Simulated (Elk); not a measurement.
# Optical response of CaS (Oldhamite)

Wanted: where CaS (Oldhamite) starts to absorb, how strongly, and its refractive index. The cell comes from an older database entry, whose edges can differ from later determinations, mostly by under a per cent.

Calculated with Elk 11.2.3 (patched build); DFT, LDA, all-electron APW+lo, Dirac cores, scalar-relativistic bands, independent-particle optical response without local fields.

The database entry behind the starting cell differs from later determinations by our own check (0.1 to 0.3 % short, probably kX units), so it need not match the best structure at ambient conditions.

## Step 1: Set-up

Symmetry: Fm-3m, No. 225, cubic system. The conventional cell has a = 5.686 Å, b = 5.686 Å, c = 5.686 Å, α = 90.00°, β = 90.00°, γ = 90.00°. Nearest to Ca lie 6 S at 2.84 Å. Nearest to S lie 6 Ca at 2.84 Å. Farther neighbours and most contacts between anions are not listed.

Coordinates:

```cif
data_structure
_symmetry_space_group_name_H-M 'Fm-3m'
_symmetry_Int_Tables_number 225
_cell_length_a 5.6860
_cell_length_b 5.6860
_cell_length_c 5.6860
_cell_angle_alpha 90.000
_cell_angle_beta 90.000
_cell_angle_gamma 90.000
_cell_volume 183.83
loop_
_atom_site_label
_atom_site_type_symbol
_atom_site_symmetry_multiplicity
_atom_site_Wyckoff_symbol
_atom_site_fract_x
_atom_site_fract_y
_atom_site_fract_z
_atom_site_occupancy
Ca1 Ca 4 a 0.00000 0.00000 0.00000 1
S1 S 4 b 0.50000 0.00000 0.00000 1
```

## Step 2: Ground state

First the ground state: is it a metal or has it a gap?

This step: DFT, LDA, all-electron APW+lo, Dirac cores, scalar-relativistic bands, ground state (Elk 11.2.3 (patched build)).

File elk.in:

```
tasks
  0
  120

xctype
  3

nempty
  12

lorbcnd
  .true.

rgkmax
  7.0

swidth
  0.0018375

maxscl
  100

epsengy
  1e-05

sppath
  './'

avec
  0.000000000000 5.372491372311 5.372491372311
  5.372491372311 0.000000000000 5.372491372311
  5.372491372311 5.372491372311 0.000000000000

atoms
  2
  'Ca.in'
  1
  0.000000000000 0.000000000000 0.000000000000   0.000 0.000 0.000
  'S.in'
  1
  0.500000000000 0.500000000000 0.500000000000   0.000 0.000 0.000

ngridk
  10 10 10
```

Started as:

```console
$ OMP_NUM_THREADS=4 elk
```

Numbers of over 12 decimals in the logs are rounded to 6 here.

The log of the run:

```text
┌─────────────────────────┐
│ Elk code version 11.2.3 │
└─────────────────────────┘

All units are atomic (Hartree, Bohr, etc.)

┌─────────────────────────────────────────────────┐
│ Ground-state run starting from atomic densities │
└─────────────────────────────────────────────────┘

Lattice vectors :
   0.000000000       5.372491372       5.372491372
   5.372491372       0.000000000       5.372491372
   5.372491372       5.372491372       0.000000000

Reciprocal lattice vectors :
 -0.5847552720      0.5847552720      0.5847552720
  0.5847552720     -0.5847552720      0.5847552720
  0.5847552720      0.5847552720     -0.5847552720

Unit cell volume      :    310.1395667
Brillouin zone volume :   0.7998018958

Muffin-tin inner radius fraction :   0.1000000000E-01

Nuclei treated as point charges

Species : 1 (Ca)
 parameters loaded from : Ca.in
 name : calcium
 nuclear charge    :   -20.00000000
 electronic charge :    20.00000000
 atomic mass :    73057.72475
 muffin-tin radius :    2.400000000
 number of radial points in muffin-tin :    497
 inner part over the whole radius :   0.9816249601E-02
 number on inner part of muffin-tin    :    349
 approximate nuclear radius :   0.6614485811E-04
 number of mesh points to nuclear radius :    161
 atomic positions (lattice), magnetic fields (Cartesian) :
  1 :   0.00000000  0.00000000  0.00000000    0.00000000  0.00000000  0.00000000

Species : 2 (S)
 parameters loaded from : S.in
 name : sulphur
 nuclear charge    :   -16.00000000
 electronic charge :    16.00000000
 atomic mass :    58450.91931
 muffin-tin radius :    2.200000000
 number of radial points in muffin-tin :    397
 inner part over the whole radius :   0.9701357800E-02
 number on inner part of muffin-tin    :    277
 approximate nuclear radius :   0.6195814986E-04
 number of mesh points to nuclear radius :    126
 atomic positions (lattice), magnetic fields (Cartesian) :
  1 :   0.50000000  0.50000000  0.50000000    0.00000000  0.00000000  0.00000000

Total number of atoms per unit cell :    2
Total muffin-tin volume :    102.5080739
 ratio of muffin-tin to unit cell volume :   0.3305223999

Spin treatment :
 spin-unpolarised

Number of Bravais lattice symmetries :   48
Number of crystal symmetries         :   48
Crystal has inversion symmetry
Real symmetric eigensolver will be used

k-point grid :     10    10    10
k-point offset :    0.000000000       0.000000000       0.000000000
k-point set is reduced with full crystal symmetry group
Total number of k-points :       47

Muffin-tin radius times maximum |G+k| :    7.000000000
 using average radius
Maximum |G+k| for APW functions       :    3.043478261
Maximum (1/2)|G+k|²                   :    4.631379962
Maximum |G| for potential and density :    12.00000000
Constant for pseudocharge density :    7
 order of it for each species :   14  14
 order of it for pair densities of each species (exact exchange by exxq0 0: 14) :   11   8
Radial integration step length :    1

G-vector grid sizes :     30    30    30
Number of G-vectors :     9185

Maximum angular momentum used for
 APW functions            :    8
 outer part of muffin-tin :    6
 inner part of muffin-tin :    2

Total nuclear charge    :   -36.00000000
Total core charge       :    20.00000000
Total valence charge    :    16.00000000
Total excess charge     :    0.000000000
Total electronic charge :    36.00000000

Effective Wigner radius, rₛ :    1.271711764

Number of empty states         :     24
Total number of valence states :     33
Total number of core states    :     20

Conduction state local-orbitals added automatically
Third-order local-orbitals added for an l without core states : F
Total number of local-orbitals :    111

Exchange-correlation functional :      3     0     0
 Perdew-Wang/Ceperley-Alder, Phys. Rev. B 45, 13244 (1992)
 gradient requirement :    0
 local density approximation (LDA)

Smearing type :    3
 Fermi-Dirac
Smearing width :   0.1837500000E-02
Effective electronic temperature (K) :    580.2366081

Mixing type :    3
 Broyden mixing, J. Phys. A: Math. Gen. 17, L317 (1984)

Kohn-Sham potential initialised from atomic data

┌──────────────────────────────┐
│ Self-consistent loop started │
└──────────────────────────────┘

┌─────────────────┐
│ Loop number : 1 │
└─────────────────┘

Energies :
 Fermi                       :     0.49034090311749E-01
 sum of occupied eigenvalues :     -621.02448723238
 electron kinetic            :      1083.4231672767
 core electron kinetic       :      1024.1085540231
 Coulomb                     :     -2101.5672738233
 Coulomb potential           :     -1622.2278399195
 nuclear-nuclear             :     -172.41063270390
 electron-nuclear            :     -2240.0880670641
 Hartree                     :      310.93142594472
 Madelung                    :     -1290.4533538635
 xc potential                :     -82.219814589536
 exchange                    :     -56.215839757427
 correlation                 :     -2.856536
 electron entropic           :    -0.38266724665603E-11
 total energy                :     -1077.2164825326

Density of states at Fermi energy :   0.5441962824E-07
 (states/Hartree/unit cell)

Estimated indirect band gap :   0.1063680623
 from k-point 1 to k-point 31
Estimated direct band gap   :   0.1331279592
 at k-point 31

Charges :
 core                        :    20.00000000
 valence                     :    16.00000000
 interstitial                :    3.083007321
 muffin-tins (core leakage)
  species : 1 (Ca)
   atom 1                    :    18.14235232     ( -0.3473866588E-05)
  species : 2 (S)
   atom 1                    :    14.77464036     (  0.6426820703E-04)
 total in muffin-tins        :    32.91699268
 total calculated charge     :    35.99999679
 total charge                :    36.00000000
 error                       :   0.3214144769E-05

┌─────────────────┐
│ Loop number : 2 │
└─────────────────┘

Energies :
 Fermi                       :     0.50309940609269E-01
 sum of occupied eigenvalues :     -620.98583522085
 electron kinetic            :      1083.0861573462
 core electron kinetic       :      1023.9007313436
 Coulomb                     :     -2101.5531996824
 Coulomb potential           :     -1622.2316141734
 nuclear-nuclear             :     -172.41063270390
 electron-nuclear            :     -2240.0558595331
 Hartree                     :      310.91329255458
 Madelung                    :     -1290.4373925957
 xc potential                :     -81.840378393696
 exchange                    :     -56.214154534514
 correlation                 :     -2.856458
 electron entropic           :    -0.38249617943871E-11
 total energy                :     -1077.5376553491

Density of states at Fermi energy :   0.5442046121E-07
 (states/Hartree/unit cell)

Estimated indirect band gap :   0.1057705274
 from k-point 1 to k-point 31
Estimated direct band gap   :   0.1326005158
 at k-point 31

Charges :
 core                        :    20.00000000
 valence                     :    16.00000000
 interstitial                :    3.086316024
 muffin-tins (core leakage)
  species : 1 (Ca)
   atom 1                    :    18.14369456     ( -0.3473869038E-05)
  species : 2 (S)
   atom 1                    :    14.76998942     (  0.6431015633E-04)
 total in muffin-tins        :    32.91368398
 total calculated charge     :    35.99999677
 total charge                :    36.00000000
 error                       :   0.3233433617E-05

RMS change in Kohn-Sham potential (target) :   0.1170478075     (  0.1000000000E-05)
Absolute change in total energy (target)   :   0.3211728165     (  0.1000000000E-04)

[... 10 loops left out ...]

┌──────────────────┐
│ Loop number : 13 │
└──────────────────┘

Energies :
 Fermi                       :     0.158686
 sum of occupied eigenvalues :     -617.49906691078
 electron kinetic            :      1083.0117484416
 core electron kinetic       :      1024.1966211132
 Coulomb                     :     -2100.9657893177
 Coulomb potential           :     -1622.5083277896
 nuclear-nuclear             :     -172.41063270390
 electron-nuclear            :     -2238.5845186258
 Hartree                     :      310.02936201201
 Madelung                    :     -1289.7116254229
 xc potential                :     -78.002487562805
 exchange                    :     -56.136597436359
 correlation                 :     -2.852712
 electron entropic           :    -0.37430163849352E-11
 total energy                :     -1076.9433499439

Density of states at Fermi energy :   0.5449296683E-07
 (states/Hartree/unit cell)

Estimated indirect band gap :   0.8023426081E-01
 from k-point 1 to k-point 31
Estimated direct band gap   :   0.1103412990
 at k-point 31

Charges :
 core                        :    20.00000000
 valence                     :    16.00000000
 interstitial                :    3.252394299
 muffin-tins (core leakage)
  species : 1 (Ca)
   atom 1                    :    18.19093746     ( -0.3473986471E-05)
  species : 2 (S)
   atom 1                    :    14.55666824     (  0.6415895041E-04)
 total in muffin-tins        :    32.74760570
 total calculated charge     :    35.99999610
 total charge                :    36.00000000
 error                       :   0.3902233502E-05

RMS change in Kohn-Sham potential (target) :   0.3141014689E-06 (  0.1000000000E-05)
Absolute change in total energy (target)   :   0.4539684596E-05 (  0.1000000000E-04)

Convergence targets achieved

┌──────────────────┐
│ Loop number : 14 │
└──────────────────┘

Energies :
 Fermi                       :     0.158686
 sum of occupied eigenvalues :     -617.49906556073
 electron kinetic            :      1083.0117456757
 core electron kinetic       :      1024.1966275945
 Coulomb                     :     -2100.9657870626
 Coulomb potential           :     -1622.5083263601
 nuclear-nuclear             :     -172.41063270390
 electron-nuclear            :     -2238.5845157138
 Hartree                     :      310.02936135511
 Madelung                    :     -1289.7116238826
 xc potential                :     -78.002484876276
 exchange                    :     -56.136597451044
 correlation                 :     -2.852712
 electron entropic           :    -0.37430188445006E-11
 total energy                :     -1076.9433504816

Density of states at Fermi energy :   0.5449301278E-07
 (states/Hartree/unit cell)

Estimated indirect band gap :   0.8023452053E-01
 from k-point 1 to k-point 31
Estimated direct band gap   :   0.1103415331
 at k-point 31

Charges :
 core                        :    20.00000000
 valence                     :    16.00000000
 interstitial                :    3.252393658
 muffin-tins (core leakage)
  species : 1 (Ca)
   atom 1                    :    18.19093777     ( -0.3473987412E-05)
  species : 2 (S)
   atom 1                    :    14.55666857     (  0.6415901731E-04)
 total in muffin-tins        :    32.74760634
 total calculated charge     :    35.99999610
 total charge                :    36.00000000
 error                       :   0.3902020580E-05

┌──────────────────────────────┐
│ Self-consistent loop stopped │
└──────────────────────────────┘

Wrote STATE.OUT
```

It took 5.9 s on 4 threads of Arm Neoverse V1, shared host; peak memory 0.06 GiB; 19 s of CPU time.

This step gave:

- total energy: -1077 Ha
- Fermi energy: 4.318 eV
- DOS at the Fermi level: 2.00e-9 states/eV/cell
- gap on the k-mesh: 2.183 eV
- direct gap on the mesh: 3.003 eV

There is a gap, 2.18 eV on this mesh (points off the mesh can give less), so no carriers' term is needed.

## Step 3: Independent particles

With the density converged, the vertical transitions are summed over the zone.

This step: DFT, LDA, all-electron APW+lo, Dirac cores, scalar-relativistic bands, independent-particle optical response without local fields (Elk 11.2.3 (patched build)).

Changes to elk.in since step 2:

```diff
@@ -1,4 +1,6 @@
 tasks
-  0
-  120
+  121
+
+optcomp
+  1 1
 
@@ -17,9 +19,7 @@
 swidth
-  0.0018375
+  0.0055124
 
-maxscl
-  100
-
-epsengy
-  1e-05
+wplot
+  400 100 0
+  0.0 0.58799
```

Started as:

```console
$ OMP_NUM_THREADS=4 elk
```

The log of the run:

```text
┌─────────────────────────────────┐
│ Elk code version 11.2.3 started │
└─────────────────────────────────┘

┌────────────────────┐
│ Current task : 121 │
└────────────────────┘

Info(dielectric):
 dielectric tensor written to EPSILON_ij.OUT
 optical conductivity written to SIGMA_ij.OUT
 for components
  i = 1, j = 1

┌──────────────────┐
│ Elk code stopped │
└──────────────────┘
```

Wall time 0.99 s (4 threads); peak memory 0.03 GiB; 3.9 s of CPU time.

Read-outs, printed or worked out from the files:

| Item | Value |
| --- | --- |
| electronic dielectric constant ε∞, mean over x, y and z (by symmetry where fewer were run) | 5.484 |
| main peak of Im epsilon, first axis | 6.126 eV |

The Im ε, E ∥ x has structure finer than the step of the table below, so its rows give means over 0.5 eV, whole bins alone (the curve runs from 0 to 16.0 eV). Peaks (eV: height): 5.52: 7.14, 6.12: 8.42, 7.00: 7.26.

Values under the direct gap are tails of Lorentzian lines. The Im ε, E ∥ x by photon energy; means over each step:

| photon energy (eV) | Im ε, E ∥ x |
| --- | --- |
| 0.5 | 0.0236 |
| 1.0 | 0.0512 |
| 1.5 | 0.0893 |
| 2.0 | 0.154 |
| 2.5 | 0.323 |
| 3.0 | 1.29 |
| 3.5 | 3.20 |
| 4.0 | 4.90 |
| 4.5 | 5.59 |
| 5.0 | 6.24 |
| 5.5 | 6.63 |
| 6.0 | 7.02 |
| 6.5 | 6.46 |
| 7.0 | 6.87 |
| 7.5 | 5.96 |
| 8.0 | 5.39 |
| 8.5 | 4.08 |
| 9.0 | 3.06 |
| 9.5 | 2.55 |
| 10.0 | 1.44 |
| 10.5 | 1.25 |
| 11.0 | 1.19 |
| 11.5 | 1.22 |
| 12.0 | 1.61 |
| 12.5 | 1.29 |
| 13.0 | 0.879 |
| 13.5 | 0.691 |
| 14.0 | 0.658 |
| 14.5 | 0.740 |
| 15.0 | 0.906 |
| 15.5 | 0.516 |

The Re ε, E ∥ x by photon energy:

photon energy (eV), Re ε, E ∥ x and a bar from the least value:
```
      0.0       5.48 ######################
      0.5       5.52 ######################
      1.0       5.64 #######################
      1.5       5.87 #######################
      2.0       6.25 ########################
      2.5       6.95 ##########################
      3.0       8.21 ##############################
      3.5       8.23 ##############################
      4.0       7.45 ############################
      4.5       6.45 #########################
      5.0       5.44 ######################
      5.5       4.22 ###################
      6.0       4.66 ####################
      6.5       1.24 ##########
      7.0       1.21 ##########
      7.5      -0.55 #####
      8.0      -1.12 ####
      8.5      -2.37 
      9.0      -1.40 ###
      9.5      -1.75 ##
     10.0      -1.53 ##
     10.5      -0.61 #####
     11.0      -0.54 #####
     11.5       0.10 #######
     12.0      -0.03 #######
     12.5      -0.51 #####
     13.0      -0.42 ######
     13.5      -0.11 ######
     14.0       0.07 #######
     14.5       0.41 ########
     15.0      -0.05 #######
     15.5       0.07 #######
```

The reflectivity at normal incidence, E ∥ x has structure finer than the step of the table below, so its rows give means over 0.5 eV, whole bins alone (the curve runs from 0 to 16.0 eV). Peaks (eV: height): 6.16: 34.5, 8.48: 45.5, 9.96: 51.6, 12.88: 31.5, 15.28: 24.4.

The reflectivity at normal incidence, E ∥ x by photon energy; means over each step:

| photon energy (eV) | reflectivity at normal incidence, E ∥ x (%) |
| --- | --- |
| 0.5 | 16.3 |
| 1.0 | 16.6 |
| 1.5 | 17.3 |
| 2.0 | 18.4 |
| 2.5 | 20.3 |
| 3.0 | 23.5 |
| 3.5 | 25.6 |
| 4.0 | 26.9 |
| 4.5 | 27.0 |
| 5.0 | 27.8 |
| 5.5 | 28.8 |
| 6.0 | 30.1 |
| 6.5 | 30.8 |
| 7.0 | 32.8 |
| 7.5 | 35.4 |
| 8.0 | 37.1 |
| 8.5 | 42.4 |
| 9.0 | 38.6 |
| 9.5 | 42.7 |
| 10.0 | 47.3 |
| 10.5 | 31.8 |
| 11.0 | 27.6 |
| 11.5 | 16.7 |
| 12.0 | 20.0 |
| 12.5 | 28.7 |
| 13.0 | 30.0 |
| 13.5 | 22.4 |
| 14.0 | 16.5 |
| 14.5 | 9.75 |
| 15.0 | 18.5 |
| 15.5 | 18.5 |

The refractive index n and extinction k by photon energy:

| photon energy (eV) | n | k |
| --- | --- | --- |
| 0.0 | 2.34 | 0 |
| 0.5 | 2.35 | 0.00499 |
| 1.0 | 2.38 | 0.0107 |
| 1.5 | 2.42 | 0.0182 |
| 2.0 | 2.50 | 0.0303 |
| 2.5 | 2.64 | 0.0574 |
| 3.0 | 2.87 | 0.231 |
| 3.5 | 2.92 | 0.562 |
| 4.0 | 2.86 | 0.848 |
| 4.5 | 2.74 | 1.03 |
| 5.0 | 2.63 | 1.21 |
| 5.5 | 2.49 | 1.41 |
| 6.0 | 2.57 | 1.40 |
| 6.5 | 1.98 | 1.64 |
| 7.0 | 2.07 | 1.75 |
| 7.5 | 1.58 | 1.75 |
| 8.0 | 1.50 | 1.84 |
| 8.5 | 1.04 | 1.86 |
| 9.0 | 0.927 | 1.50 |
| 9.5 | 0.828 | 1.56 |
| 10.0 | 0.484 | 1.33 |
| 10.5 | 0.654 | 1.02 |
| 11.0 | 0.637 | 0.972 |
| 11.5 | 0.813 | 0.750 |
| 12.0 | 0.891 | 0.909 |
| 12.5 | 0.637 | 0.959 |
| 13.0 | 0.515 | 0.825 |
| 13.5 | 0.538 | 0.629 |
| 14.0 | 0.602 | 0.543 |
| 14.5 | 0.785 | 0.454 |
| 15.0 | 0.667 | 0.702 |
| 15.5 | 0.531 | 0.461 |

The loss function −Im 1/ε at q → 0, E ∥ x has structure finer than the step of the table below, so its rows give means over 0.5 eV, whole bins alone (the curve runs from 0 to 16.0 eV). Peaks (eV: height): 11.28: 1.000, 14.28: 1.66, 15.44: 2.06.

Values under the direct gap are tails of Lorentzian lines. Loss function −Im 1/ε at q → 0, E ∥ x against energy loss; means over each step:

| energy loss (eV) | loss function −Im 1/ε at q → 0, E ∥ x |
| --- | --- |
| 0.5 | 7.7e-4 |
| 1.0 | 0.00160 |
| 1.5 | 0.00258 |
| 2.0 | 0.00391 |
| 2.5 | 0.00650 |
| 3.0 | 0.0185 |
| 3.5 | 0.0406 |
| 4.0 | 0.0616 |
| 4.5 | 0.0786 |
| 5.0 | 0.0918 |
| 5.5 | 0.112 |
| 6.0 | 0.111 |
| 6.5 | 0.147 |
| 7.0 | 0.139 |
| 7.5 | 0.168 |
| 8.0 | 0.178 |
| 8.5 | 0.199 |
| 9.0 | 0.264 |
| 9.5 | 0.268 |
| 10.0 | 0.361 |
| 10.5 | 0.638 |
| 11.0 | 0.753 |
| 11.5 | 0.826 |
| 12.0 | 0.617 |
| 12.5 | 0.676 |
| 13.0 | 0.956 |
| 13.5 | 1.39 |
| 14.0 | 1.51 |
| 14.5 | 1.19 |
| 15.0 | 1.10 |
| 15.5 | 1.89 |

From ε follow the optical constants at some laser and lamp lines:

| wavelength (nm) | n | k | R (%) | 1/α |
| --- | --- | --- | --- | --- |
| 1550 | 2.36 | 0.008 | 16.4 | 15 µm |
| 800 | 2.43 | 0.019 | 17.4 | 3.3 µm |
| 450 | 2.75 | 0.098 | 21.8 | 366 nm |
| 365 | 2.93 | 0.515 | 25.5 | 56 nm |
| 308 | 2.86 | 0.860 | 26.9 | 29 nm |
| 248 | 2.63 | 1.206 | 28.1 | 16 nm |
| 193 | 2.05 | 1.660 | 32.0 | 9.3 nm |

Below the direct gap, k and the depth come from the tails of the Lorentzian lines, not from transitions.

Rows near the edge hang on the gap, which this functional as a rule makes too small, and phonon-assisted absorption is left out.

## Step 4: Outcome

| Item | Value |
| --- | --- |
| electronic dielectric constant ε∞, mean over x, y and z (by symmetry where fewer were run) (independent particles) | 5.48 |
| main peak of Im epsilon, first axis | 6.13 eV |

**Reading.** At this level (LDA, independent particles) CaS has ε∞ = 5.48 and n = 2.36 at 1550 nm, and Im ε peaks at 6.1 eV. On the mesh the gap is 2.18 eV and the least direct gap 3.00 eV, so on this mesh the band edges lie at different points. Distinct maxima of Im ε, read by a parabola through the highest points, lie at 4.65 eV (6.1), 5.54 eV (7.2), 6.13 eV (8.4) and 7.00 eV (7.3). Excitons and phonon-assisted transitions are missing, and so are local fields; LDA gaps are as a rule too small, which pulls the onset down and ε∞ up. The sum runs over mesh points, so small or evenly spaced maxima can still be ripples of the mesh.

[Machine, clock and banner lines and Python warnings are left out of the logs.]

[Logs are printed without paths, hosts, clocks, repeated set-up lines and the standing remarks that a program may print on its own settings, such as how far it seeks lower states.]

[Hosts, paths, dates, database ids (printed as entryN), source tags and the programs' standing remarks are cut or masked in the printed files.]
